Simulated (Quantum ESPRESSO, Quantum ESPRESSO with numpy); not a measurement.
# CsI: deformation potentials from strained cells, part 2 of 2

What does a small strain do to the gap and valleys of CsI?

Quantum ESPRESSO 7.5; DFT PBE, scalar-relativistic, plane waves, PseudoDojo norm-conserving pseudopotentials, table sr-pbe-0.4.1-standard.

So far. Step 6 (Ground state of the strained cell: uniform, -1 %): The run ends at a pressure of 1.19 GPa. Step 8 (Ground state of the strained cell: along z, +1 %): The run ends at a pressure of 0.62 GPa.

### 9. Strained cell: along z, +1 %

Input file bands.in:

```
 &control
  verbosity = 'high'
    calculation='bands',
    prefix='x',
    outdir='./tmp',
    pseudo_dir='./pseudo',
 /
 &system
  nbnd = 14
    ibrav=0,
    nat=2,
    ntyp=2,
    ecutwfc=70.0,
    occupations='fixed',
 /
 &electrons
  diago_full_acc = .true.
  diago_thr_init = 1.0d-9
    conv_thr=1.0d-10,
    mixing_beta=0.7,
    electron_maxstep=100,
 /
ATOMIC_SPECIES
 Cs    132.9055  Cs.upf
 I     126.9045  I.upf
CELL_PARAMETERS angstrom
     4.566700000    0.000000000    0.000000000
     0.000000000    4.566700000    0.000000000
     0.000000000    0.000000000    4.612367000
ATOMIC_POSITIONS crystal
 Cs     0.000000000   0.000000000   0.000000000
 I      0.500000000   0.500000000   0.500000000
K_POINTS crystal
 7
   0.000000000  0.000000000  0.000000000 1
   0.000000000  0.500000000  0.500000000 1
   0.500000000  0.000000000  0.500000000 1
   0.500000000  0.500000000  0.000000000 1
   0.000000000  0.500000000  0.500000000 1
   0.500000000  0.000000000  0.500000000 1
   0.500000000  0.500000000  0.000000000 1
```

The run is started by

```console
$ OMP_NUM_THREADS=1 mpirun -n 4 pw.x -nk 4 -in bands.in > bands.out
```

Log:

```text
[banner, memory and clock lines left out]
Program PWSCF v.7.5

     Atomic positions and unit cell read from directory:
     ./tmp/x.save/

     Message from routine setup:
     using ibrav=0 with symmetry is DISCOURAGED, use correct ibrav instead

     G-vector sticks info

     bravais-lattice index     =            0
     lattice parameter (alat)  =       8.6298  a.u.
     unit-cell volume          =     649.1206 (a.u.)^3
     number of atoms/cell      =            2
     number of atomic types    =            2
     number of electrons       =        16.00
[...]
k = 0.5000 0.0000 0.4950 (  6384 PWs)   bands (ev):

   -17.2815  -7.4039  -4.3859  -4.3624  -3.9231   2.2143   2.2369   3.0867
     7.3218   8.0228   9.1973   9.2259  12.5194  12.6391

          k = 0.5000 0.5000 0.0000 (  6392 PWs)   bands (ev):

   -17.2791  -7.3956  -4.3799  -4.3799  -3.9281   2.2201   2.2201   3.0454
     7.3415   7.9570   9.1302   9.1302  12.6550  12.6550

     [... levels at further points cut ...]
          k = 0.5000 0.5000 0.0000 (  6392 PWs)   bands (ev):

   -17.2791  -7.3956  -4.3799  -4.3799  -3.9281   2.2201   2.2201   3.0454
     7.3415   7.9570   9.1302   9.1302  12.6550  12.6561

     XML data file, pseudopotentials, collected wavefunctions
```

Run time: 4.7 s. Hardware: 4 MPI ranks of Arm Neoverse V1, shared host; peak memory 0.21 GiB.

From the highest filled level of the list; bands 1 to 8 are filled. Levels at the listed points:

| k1 | k2 | k3 | band 6 (eV) | band 7 (eV) | band 8 (eV) | band 9 (eV) | band 10 (eV) | band 11 (eV) |
| --- | --- | --- | --- | --- | --- | --- | --- | --- |
| 0 | 0 | 0 | -0.1309 | -0.0867 | -0.0867 | 3.833 | 4.184 | 4.206 |
| 0 | 0.5 | 0.5 | -0.8724 | -0.8498 | 0 | 4.235 | 4.936 | 6.111 |
| 0.5 | 0 | 0.5 | -0.8724 | -0.8498 | 0 | 4.235 | 4.936 | 6.111 |
| 0.5 | 0.5 | 0 | -0.8666 | -0.8666 | -0.0413 | 4.255 | 4.87 | 6.044 |
| 0 | 0.5 | 0.5 | -0.8724 | -0.8498 | 0 | 4.235 | 4.936 | 6.111 |
| 0.5 | 0 | 0.5 | -0.8724 | -0.8498 | 0 | 4.235 | 4.936 | 6.111 |
| 0.5 | 0.5 | 0 | -0.8666 | -0.8666 | -0.0413 | 4.255 | 4.87 | 6.044 |

### 10. Ground state of the strained cell: along z, -1 %

The same strain reversed: the difference of the two runs gives the linear term.

The cell differs from the one that the last finished run ended in (c 4.612 → 4.521 Å).

Input file scf.in:

```
 &control
    calculation='scf',
    prefix='x',
    outdir='./tmp',
    pseudo_dir='./pseudo',
    tprnfor=.true.,
    tstress=.true.,
 /
 &system
    ibrav=0,
    nat=2,
    ntyp=2,
    ecutwfc=70.0,
    occupations='fixed',
    nbnd=10,
 /
 &electrons
    conv_thr=1.0d-10,
    mixing_beta=0.7,
    electron_maxstep=100,
 /
ATOMIC_SPECIES
 Cs    132.9055  Cs.upf
 I     126.9045  I.upf
CELL_PARAMETERS angstrom
     4.566700000    0.000000000    0.000000000
     0.000000000    4.566700000    0.000000000
     0.000000000    0.000000000    4.521033000
ATOMIC_POSITIONS crystal
 Cs     0.000000000   0.000000000   0.000000000
 I      0.500000000   0.500000000   0.500000000
K_POINTS automatic
 4 4 4 0 0 0
```

The run is started by

```console
$ OMP_NUM_THREADS=1 mpirun -n 4 pw.x -nk 4 -in scf.in > scf.out
```

Log:

```text
[banner, memory and clock lines left out]
Program PWSCF v.7.5

     Message from routine setup:
     using ibrav=0 with symmetry is DISCOURAGED, use correct ibrav instead

     G-vector sticks info

     bravais-lattice index     =            0
     lattice parameter (alat)  =       8.6298  a.u.
     unit-cell volume          =     636.2668 (a.u.)^3
     number of atoms/cell      =            2
     number of atomic types    =            2
     number of electrons       =        16.00
[...]
atom    2 type  2   force =     0.00000000    0.00000000    0.00000000

     Total force =     0.000000     Total SCF correction =     0.000000

     Computing stress (Cartesian axis) and pressure

          total   stress  (Ry/bohr**3)                   (kbar)     P=        8.93
   0.00005649   0.00000000   0.00000000            8.31        0.00        0.00
   0.00000000   0.00005649   0.00000000            0.00        8.31        0.00
   0.00000000   0.00000000   0.00006919            0.00        0.00       10.18

     XML data file, charge density, pseudopotentials, collected wavefunctions
[key lines of the parts left out:]
!    total energy              =     -72.85291923 Ry
convergence has been achieved in   9 iterations
```

Wall time 7.6 s (4 MPI ranks); peak memory 0.21 GiB; 30 s of CPU time.

The run ends at a pressure of 0.89 GPa.

### 11. Strained cell: along z, -1 %

Edit bands.in of step 9 so:

```diff
@@ -28,3 +28,3 @@
      0.000000000    4.566700000    0.000000000
-     0.000000000    0.000000000    4.612367000
+     0.000000000    0.000000000    4.521033000
 ATOMIC_POSITIONS crystal
```

The run is started by

```console
$ OMP_NUM_THREADS=1 mpirun -n 4 pw.x -nk 4 -in bands.in > bands.out
```

Log:

```text
[banner, memory and clock lines left out]
Program PWSCF v.7.5

     Atomic positions and unit cell read from directory:
     ./tmp/x.save/

     Message from routine setup:
     using ibrav=0 with symmetry is DISCOURAGED, use correct ibrav instead

     G-vector sticks info

     bravais-lattice index     =            0
     lattice parameter (alat)  =       8.6298  a.u.
     unit-cell volume          =     636.2668 (a.u.)^3
     number of atoms/cell      =            2
     number of atomic types    =            2
     number of electrons       =        16.00
[...]
k = 0.5000 0.0000 0.5051 (  6276 PWs)   bands (ev):

   -17.0842  -7.2549  -4.2204  -4.1955  -3.7251   2.3608   2.3851   3.2239
     7.4982   8.1532   9.3130   9.3420  12.8574  12.9269

          k = 0.5000 0.5000 0.0000 (  6272 PWs)   bands (ev):

   -17.0870  -7.2639  -4.2020  -4.2020  -3.7191   2.3794   2.3794   3.2672
     7.4796   8.2216   9.4123   9.4123  12.7804  12.9145

     [... levels at further points cut ...]
          k = 0.5000 0.5000 0.0000 (  6272 PWs)   bands (ev):

   -17.0870  -7.2639  -4.2020  -4.2020  -3.7191   2.3794   2.3794   3.2672
     7.4796   8.2216   9.4123   9.4123  12.7804  12.9145

     XML data file, pseudopotentials, collected wavefunctions
```

The job ended after 4.7 s (4 MPI ranks; peak memory 0.21 GiB; 19 s of CPU time).

From the highest filled level of the list; bands 1 to 8 are filled. Levels at the listed points:

| k1 | k2 | k3 | band 6 (eV) | band 7 (eV) | band 8 (eV) | band 9 (eV) | band 10 (eV) | band 11 (eV) |
| --- | --- | --- | --- | --- | --- | --- | --- | --- |
| 0 | 0 | 0 | -0.1286 | -0.1286 | -0.0823 | 3.884 | 4.136 | 4.165 |
| 0 | 0.5 | 0.5 | -0.9064 | -0.8821 | -0.0433 | 4.231 | 4.886 | 6.046 |
| 0.5 | 0 | 0.5 | -0.9064 | -0.8821 | -0.0433 | 4.231 | 4.886 | 6.046 |
| 0.5 | 0.5 | 0 | -0.8878 | -0.8878 | 0 | 4.212 | 4.954 | 6.145 |
| 0 | 0.5 | 0.5 | -0.9064 | -0.8821 | -0.0433 | 4.231 | 4.886 | 6.046 |
| 0.5 | 0 | 0.5 | -0.9064 | -0.8821 | -0.0433 | 4.231 | 4.886 | 6.046 |
| 0.5 | 0.5 | 0 | -0.8878 | -0.8878 | 0 | 4.212 | 4.954 | 6.145 |

### 12. Ground state of the strained cell: shear along [111], +1 %

A shear along [111] gives the trigonal potential and C44.

The cell differs from the one that the last finished run ended in (c 4.521 → 4.567 Å, α 90.0 → 88.8°, β 90.0 → 88.8°, γ 90.0 → 88.8°).

Edit scf.in of step 10 so:

```diff
@@ -25,5 +25,5 @@
 CELL_PARAMETERS angstrom
-     4.566700000    0.000000000    0.000000000
-     0.000000000    4.566700000    0.000000000
-     0.000000000    0.000000000    4.521033000
+     4.566700000    0.045667000    0.045667000
+     0.045667000    4.566700000    0.045667000
+     0.045667000    0.045667000    4.566700000
 ATOMIC_POSITIONS crystal
```

The run is started by

```console
$ OMP_NUM_THREADS=1 mpirun -n 4 pw.x -nk 4 -in scf.in > scf.out
```

Log:

```text
[banner, memory and clock lines left out]
Program PWSCF v.7.5

     Message from routine setup:
     using ibrav=0 with symmetry is DISCOURAGED, use correct ibrav instead

     G-vector sticks info

     bravais-lattice index     =            0
     lattice parameter (alat)  =       8.6307  a.u.
     unit-cell volume          =     642.5022 (a.u.)^3
     number of atoms/cell      =            2
     number of atomic types    =            2
     number of electrons       =        16.00
[...]
atom    2 type  2   force =     0.00000000    0.00000000   -0.00000000

     Total force =     0.000000     Total SCF correction =     0.000000

     Computing stress (Cartesian axis) and pressure

          total   stress  (Ry/bohr**3)                   (kbar)     P=        7.79
   0.00005294  -0.00000758  -0.00000758            7.79       -1.11       -1.11
  -0.00000758   0.00005294  -0.00000758           -1.11        7.79       -1.11
  -0.00000758  -0.00000758   0.00005294           -1.11       -1.11        7.79

     XML data file, charge density, pseudopotentials, collected wavefunctions
[key lines of the parts left out:]
!    total energy              =     -72.85314526 Ry
convergence has been achieved in   9 iterations
```

It took 6.5 s on 4 MPI ranks; peak memory 0.21 GiB; 26 s of CPU time.

The run ends at a pressure of 0.78 GPa.

### 13. Strained cell: shear along [111], +1 %

Edit bands.in of step 11 so:

```diff
@@ -26,5 +26,5 @@
 CELL_PARAMETERS angstrom
-     4.566700000    0.000000000    0.000000000
-     0.000000000    4.566700000    0.000000000
-     0.000000000    0.000000000    4.521033000
+     4.566700000    0.045667000    0.045667000
+     0.045667000    4.566700000    0.045667000
+     0.045667000    0.045667000    4.566700000
 ATOMIC_POSITIONS crystal
```

The run is started by

```console
$ OMP_NUM_THREADS=1 mpirun -n 4 pw.x -nk 4 -in bands.in > bands.out
```

Log:

```text
[banner, memory and clock lines left out]
Program PWSCF v.7.5

     Atomic positions and unit cell read from directory:
     ./tmp/x.save/

     Message from routine setup:
     using ibrav=0 with symmetry is DISCOURAGED, use correct ibrav instead

     G-vector sticks info

     bravais-lattice index     =            0
     lattice parameter (alat)  =       8.6307  a.u.
     unit-cell volume          =     642.5022 (a.u.)^3
     number of atoms/cell      =            2
     number of atomic types    =            2
     number of electrons       =        16.00
[...]
k = 0.4952-0.0099 0.4952 (  6328 PWs)   bands (ev):

   -17.1788  -7.3299  -4.2918  -4.2834  -3.8213   2.2836   2.3207   3.1556
     7.4098   8.0904   9.2761   9.2781  12.7285  12.7443

          k = 0.4952 0.4952-0.0099 (  6328 PWs)   bands (ev):

   -17.1788  -7.3299  -4.2918  -4.2834  -3.8213   2.2836   2.3207   3.1556
     7.4098   8.0904   9.2761   9.2781  12.7285  12.7443

     [... levels at further points cut ...]
          k = 0.4952 0.4952-0.0099 (  6328 PWs)   bands (ev):

   -17.1788  -7.3299  -4.2918  -4.2834  -3.8213   2.2836   2.3207   3.1556
     7.4098   8.0904   9.2761   9.2781  12.7285  12.7443

     XML data file, pseudopotentials, collected wavefunctions
```

Elapsed: 4.7 s, on 4 MPI ranks; peak memory 0.21 GiB.

From the highest filled level of the list; bands 1 to 8 are filled. Levels at the listed points:

| k1 | k2 | k3 | band 6 (eV) | band 7 (eV) | band 8 (eV) | band 9 (eV) | band 10 (eV) | band 11 (eV) |
| --- | --- | --- | --- | --- | --- | --- | --- | --- |
| 0 | 0 | 0 | -0.0873 | -0.0873 | -0.0815 | 3.884 | 4.196 | 4.196 |
| 0 | 0.5 | 0.5 | -0.872 | -0.8348 | 0 | 4.254 | 4.935 | 6.12 |
| 0.5 | 0 | 0.5 | -0.872 | -0.8348 | 0 | 4.254 | 4.935 | 6.12 |
| 0.5 | 0.5 | 0 | -0.872 | -0.8348 | 0 | 4.254 | 4.935 | 6.12 |
| 0 | 0.5 | 0.5 | -0.872 | -0.8348 | 0 | 4.254 | 4.935 | 6.12 |
| 0.5 | 0 | 0.5 | -0.872 | -0.8348 | 0 | 4.254 | 4.935 | 6.12 |
| 0.5 | 0.5 | 0 | -0.872 | -0.8348 | 0 | 4.254 | 4.935 | 6.12 |

### 14. Ground state of the strained cell: shear along [111], -1 %

The opposite sign, so that central differences cancel the even orders.

The cell differs from the one that the last finished run ended in (α 88.8 → 91.1°, β 88.8 → 91.1°, γ 88.8 → 91.1°).

Edit scf.in of step 12 so:

```diff
@@ -25,5 +25,5 @@
 CELL_PARAMETERS angstrom
-     4.566700000    0.045667000    0.045667000
-     0.045667000    4.566700000    0.045667000
-     0.045667000    0.045667000    4.566700000
+     4.566700000   -0.045667000   -0.045667000
+    -0.045667000    4.566700000   -0.045667000
+    -0.045667000   -0.045667000    4.566700000
 ATOMIC_POSITIONS crystal
```

The run is started by

```console
$ OMP_NUM_THREADS=1 mpirun -n 4 pw.x -nk 4 -in scf.in > scf.out
```

Log:

```text
[banner, memory and clock lines left out]
Program PWSCF v.7.5

     Message from routine setup:
     using ibrav=0 with symmetry is DISCOURAGED, use correct ibrav instead

     G-vector sticks info

     bravais-lattice index     =            0
     lattice parameter (alat)  =       8.6307  a.u.
     unit-cell volume          =     642.4996 (a.u.)^3
     number of atoms/cell      =            2
     number of atomic types    =            2
     number of electrons       =        16.00
[...]
atom    2 type  2   force =     0.00000000    0.00000000    0.00000000

     Total force =     0.000000     Total SCF correction =     0.000000

     Computing stress (Cartesian axis) and pressure

          total   stress  (Ry/bohr**3)                   (kbar)     P=        7.82
   0.00005313   0.00001018   0.00001018            7.82        1.50        1.50
   0.00001018   0.00005313   0.00001018            1.50        7.82        1.50
   0.00001018   0.00001018   0.00005313            1.50        1.50        7.82

     XML data file, charge density, pseudopotentials, collected wavefunctions
[key lines of the parts left out:]
!    total energy              =     -72.85310940 Ry
convergence has been achieved in   9 iterations
```

It took 6.7 s on 4 MPI ranks; peak memory 0.21 GiB.

The run ends at a pressure of 0.78 GPa.

### 15. Strained cell: shear along [111], -1 %

Edit bands.in of step 13 so:

```diff
@@ -26,5 +26,5 @@
 CELL_PARAMETERS angstrom
-     4.566700000    0.045667000    0.045667000
-     0.045667000    4.566700000    0.045667000
-     0.045667000    0.045667000    4.566700000
+     4.566700000   -0.045667000   -0.045667000
+    -0.045667000    4.566700000   -0.045667000
+    -0.045667000   -0.045667000    4.566700000
 ATOMIC_POSITIONS crystal
```

The run is started by

```console
$ OMP_NUM_THREADS=1 mpirun -n 4 pw.x -nk 4 -in bands.in > bands.out
```

Log:

```text
[banner, memory and clock lines left out]
Program PWSCF v.7.5

     Atomic positions and unit cell read from directory:
     ./tmp/x.save/

     Message from routine setup:
     using ibrav=0 with symmetry is DISCOURAGED, use correct ibrav instead

     G-vector sticks info

     bravais-lattice index     =            0
     lattice parameter (alat)  =       8.6307  a.u.
     unit-cell volume          =     642.4996 (a.u.)^3
     number of atoms/cell      =            2
     number of atomic types    =            2
     number of electrons       =        16.00
[...]
k = 0.5052 0.0101 0.5052 (  6330 PWs)   bands (ev):

   -17.1787  -7.3299  -4.2909  -4.2843  -3.8213   2.2811   2.3235   3.1558
     7.4103   8.0891   9.2686   9.2868  12.7278  12.7513

          k = 0.5052 0.5052 0.0101 (  6330 PWs)   bands (ev):

   -17.1787  -7.3299  -4.2909  -4.2843  -3.8213   2.2811   2.3235   3.1558
     7.4103   8.0891   9.2686   9.2868  12.7278  12.7513

     [... levels at further points cut ...]
          k = 0.5052 0.5052 0.0101 (  6330 PWs)   bands (ev):

   -17.1787  -7.3299  -4.2909  -4.2843  -3.8213   2.2811   2.3235   3.1558
     7.4103   8.0891   9.2686   9.2868  12.7278  12.7513

     XML data file, pseudopotentials, collected wavefunctions
```

Run time: 4.8 s. Hardware: 4 MPI ranks; peak memory 0.21 GiB.

From the highest filled level of the list; bands 1 to 8 are filled. Levels at the listed points:

| k1 | k2 | k3 | band 6 (eV) | band 7 (eV) | band 8 (eV) | band 9 (eV) | band 10 (eV) | band 11 (eV) |
| --- | --- | --- | --- | --- | --- | --- | --- | --- |
| 0 | 0 | 0 | -0.0862 | -0.0862 | -0.084 | 3.883 | 4.196 | 4.196 |
| 0 | 0.5 | 0.5 | -0.8747 | -0.8323 | 0 | 4.255 | 4.933 | 6.113 |
| 0.5 | 0 | 0.5 | -0.8747 | -0.8323 | 0 | 4.255 | 4.933 | 6.113 |
| 0.5 | 0.5 | 0 | -0.8747 | -0.8323 | 0 | 4.255 | 4.933 | 6.113 |
| 0 | 0.5 | 0.5 | -0.8747 | -0.8323 | 0 | 4.255 | 4.933 | 6.113 |
| 0.5 | 0 | 0.5 | -0.8747 | -0.8323 | 0 | 4.255 | 4.933 | 6.113 |
| 0.5 | 0.5 | 0 | -0.8747 | -0.8323 | 0 | 4.255 | 4.933 | 6.113 |

### 16. Deformation potentials

Levels of different cells share no zero. Differences between bands need none; single edges are taken against the potential at the nuclei and a deep semicore band.

This step: DFT PBE, scalar-relativistic, plane waves, PseudoDojo norm-conserving pseudopotentials, table sr-pbe-0.4.1-standard (Quantum ESPRESSO with numpy post-processing).

Numbers from this step:

* bulk modulus: 13.6 GPa
* conduction volume potential: -1.867 eV, from the deepest semicore band
* valence volume potential: 1.451 eV, from the deepest semicore band
* C11: 25.8 GPa
* C12: 7.5 GPa
* C44: 6.5 GPa
* effective acoustic potentials: 1.87 eV, electrons, as the scattering model takes them: the volume part, with a shear part where a uniaxial potential or b and d were obtained; below cubic symmetry the r.m.s. over the strain directions that were run, each counted once
* volume deformation potential of the gap: -3.318 eV, dE_gap/dlnV
* pressure coefficient of the gap: 244 meV/GPa

Central differences at +-0.01; hydro per unit volume strain; trig: xy = yz = xz; mean over a degenerate set; potential at the nuclei: smooth potential under a Gaussian of 0.2 Å, mean over atoms; neither reference gives absolute potentials. Deformation, by row:

| strain | band | point | kx (Å⁻¹) | ky (Å⁻¹) | kz (Å⁻¹) | dE/d(strain), from the electrostatic potential at the nuclei (eV) | the same from the deepest semicore band (eV) | lowest branch less the mean (eV) | highest branch less the mean (eV) |
| --- | --- | --- | --- | --- | --- | --- | --- | --- | --- |
| hydro | conduction | Γ | 0 | 0 | 0 | -2.792 | -1.867 | - | - |
| hydro | conduction | M | 0 | -0.688 | -0.688 | 0.616 | 1.541 | - | - |
| hydro | valence | M | 0 | -0.688 | -0.688 | 0.526 | 1.451 | - | - |
| zz | conduction | Γ | 0 | 0 | 0 | -2.757 | -1.835 | - | - |
| zz | conduction | M | 0 | -0.688 | -0.688 | -0.019 | 0.903 | - | - |
| zz | conduction | M | -0.688 | -0.688 | 0 | 1.894 | 2.816 | - | - |
| zz | valence | M | 0 | -0.688 | -0.688 | 1.937 | 2.859 | - | - |
| zz | valence | M | -0.688 | -0.688 | 0 | -2.29 | -1.368 | - | - |
| trig | conduction | Γ | 0 | 0 | 0 | 0.027 | 0.026 | - | - |
| trig | conduction | M | 0 | -0.688 | -0.688 | -0.022 | -0.024 | - | - |
| trig | valence | M | 0 | -0.688 | -0.688 | -0.006 | -0.008 | - | - |

One per cent more volume, by uniform scaling, moves the gap of 3.88 eV by -33 meV.

### 17. Summary of results

- bulk modulus: 13.6 GPa
- conduction volume potential: -1.867 eV, from the deepest semicore band
- valence volume potential: 1.451 eV, from the deepest semicore band
- C11: 25.8 GPa
- C12: 7.5 GPa
- C44: 6.5 GPa
- effective acoustic potentials: 1.87 eV, electrons, as the scattering model takes them: the volume part, with a shear part where a uniaxial potential or b and d were obtained; below cubic symmetry the r.m.s. over the strain directions that were run, each counted once
- volume deformation potential of the gap: -3.318 eV, dE_gap/dlnV
- pressure coefficient of the gap: 244 meV/GPa

What this shows: The gap changes by -3.32 eV per unit of uniform volume strain, and by 244 meV per GPa of hydrostatic pressure. Uniform shrinking of the cell opens the gap. Differences between bands need no reference. Shifts of a single edge depend on the reference, and neither one used here is absolute. Spin–orbit coupling is left out, which can shift and split bands of the heavier elements.

[Launcher and loader lines and one remark on files are left out of these logs.]

[Logs are printed without paths, hosts, clocks, repeated set-up lines and the standing remarks that a program may print on its own settings, such as how far it seeks lower states.]

[Hosts, paths, dates, database ids (printed as entryN), source tags and the programs' standing remarks are cut or masked in the printed files.]
